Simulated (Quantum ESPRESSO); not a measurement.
# Calculated records

### CsH (Fm-3m): interpolated phonons against the q mesh

It takes space group Fm-3m (No. 225, cubic). The conventional cell has a = 6.094 Å, b = 6.094 Å, c = 6.094 Å, α = 90.00°, β = 90.00°, γ = 90.00°. Nearest to Cs lie 6 H at 3.05 Å. Nearest to H lie 6 Cs at 3.05 Å. Farther neighbours are not listed.

| Quantity | Value |
| --- | --- |
| method | DFT LDA, scalar-relativistic, plane waves, PseudoDojo norm-conserving pseudopotentials |
| program | Quantum ESPRESSO 7.5 |
| settings of one run | cutoff 74 Ry, 6×6×6 k-mesh, fixed occupations, response threshold 1.00e-18, field response on, 3×3×3 q-mesh |
| notes | The database entry behind the starting cell differs from later determinations by our own check (0.1 to 0.3 % short, probably kX units). The two densest meshes still part, so the bands between solved points are not converged. Each mesh is exact only on its own points: even meshes hold the zone-boundary points at one half, odd ones interpolate them. These are harmonic frequencies at zero temperature: anharmonic shifts and linewidths and thermal expansion are left out. Spin-orbit coupling is left out, which can matter for the heavy elements here. |
| space group after relaxation | Fm-3m |
| volume per atom | 28.3 Å³ |
| gap on the k-mesh | 1.75 eV |
| highest optical zone-centre mode (no LO-TO term) | 452.2 cm⁻¹ |
| highest mode moved by the LO-TO term | 723.6 cm⁻¹ |
| mean high-frequency dielectric constant | 3.64 |
| largest Born charge in size (third of the trace) | 1.16 e |
| mean static dielectric constant | 9.33 |
| q mesh | 3×3×3 |
| lowest mode on the q mesh (acoustic ones at the zone centre apart) | 26.1 cm⁻¹ |
| zero-point energy per atom | 57.0 meV |
| heat capacity at 300 K | 19.4 J/(mol atoms K) |
| vibrational entropy at 300 K | 35.7 J/(mol atoms K) |
| imaginary modes on the q mesh | none |

On the path the q mesh 1x1x1 and the q mesh 2x2x2 part by 53.7 cm⁻¹ in the root mean square and 150 cm⁻¹ at most; the first costs 23 % of the second's CPU time. On the path the q mesh 3x3x3 and the q mesh 2x2x2 part by 13.4 cm⁻¹ in the root mean square and 70 cm⁻¹ at most; the first costs 189 % of the second's CPU time.

Measured cost of this study's runs, whether or not they are used above (LDA, CsH, 2 atoms, k-mesh 6×6×6, cutoff 74 Ry), on shared hosts:

| program | run | q-mesh | hardware | runs | wall time |
| --- | --- | --- | --- | --- | --- |
| Quantum ESPRESSO's pw.x | SCF | – | 2 MPI ranks of Intel Xeon Platinum 8559C (Emerald Rapids) | 2 | 5.4 to 7.5 s each |
| Quantum ESPRESSO's pw.x | cell relaxation | – | 2 MPI ranks of Intel Xeon Platinum 8559C (Emerald Rapids) | 1 | 46 s |
| Quantum ESPRESSO's ph.x | phonons by linear response | 1×1×1 to 3×3×3 | 2 MPI ranks of Intel Xeon Platinum 8559C (Emerald Rapids) | 3 | 56 s to 10 min each |
| Quantum ESPRESSO's q2r.x | real-space force constants | 1×1×1 to 3×3×3 | 1 thread of Intel Xeon Platinum 8559C (Emerald Rapids) | 3 | 0.72 to 1.1 s each |
| Quantum ESPRESSO's matdyn.x | phonon dispersion | 1×1×1 to 3×3×3 | 1 thread of Intel Xeon Platinum 8559C (Emerald Rapids) | 3 | 0.73 to 1 s each |
| Quantum ESPRESSO's matdyn.x | phonon density of states | 1×1×1 to 3×3×3 | 1 thread of Intel Xeon Platinum 8559C (Emerald Rapids) | 3 | 4.7 to 7.7 s each |
| Quantum ESPRESSO's dynmat.x | zone-centre modes, IR and Raman | – | 1 thread of Intel Xeon Platinum 8559C (Emerald Rapids) | 2 | 0.94 to 1 s each |

Each time is that of one step. Some steps read the files of earlier runs, which need not all be listed here.

[Hosts, paths, dates, database ids (printed as entryN), source tags and the programs' standing remarks are cut or masked in the printed files.]
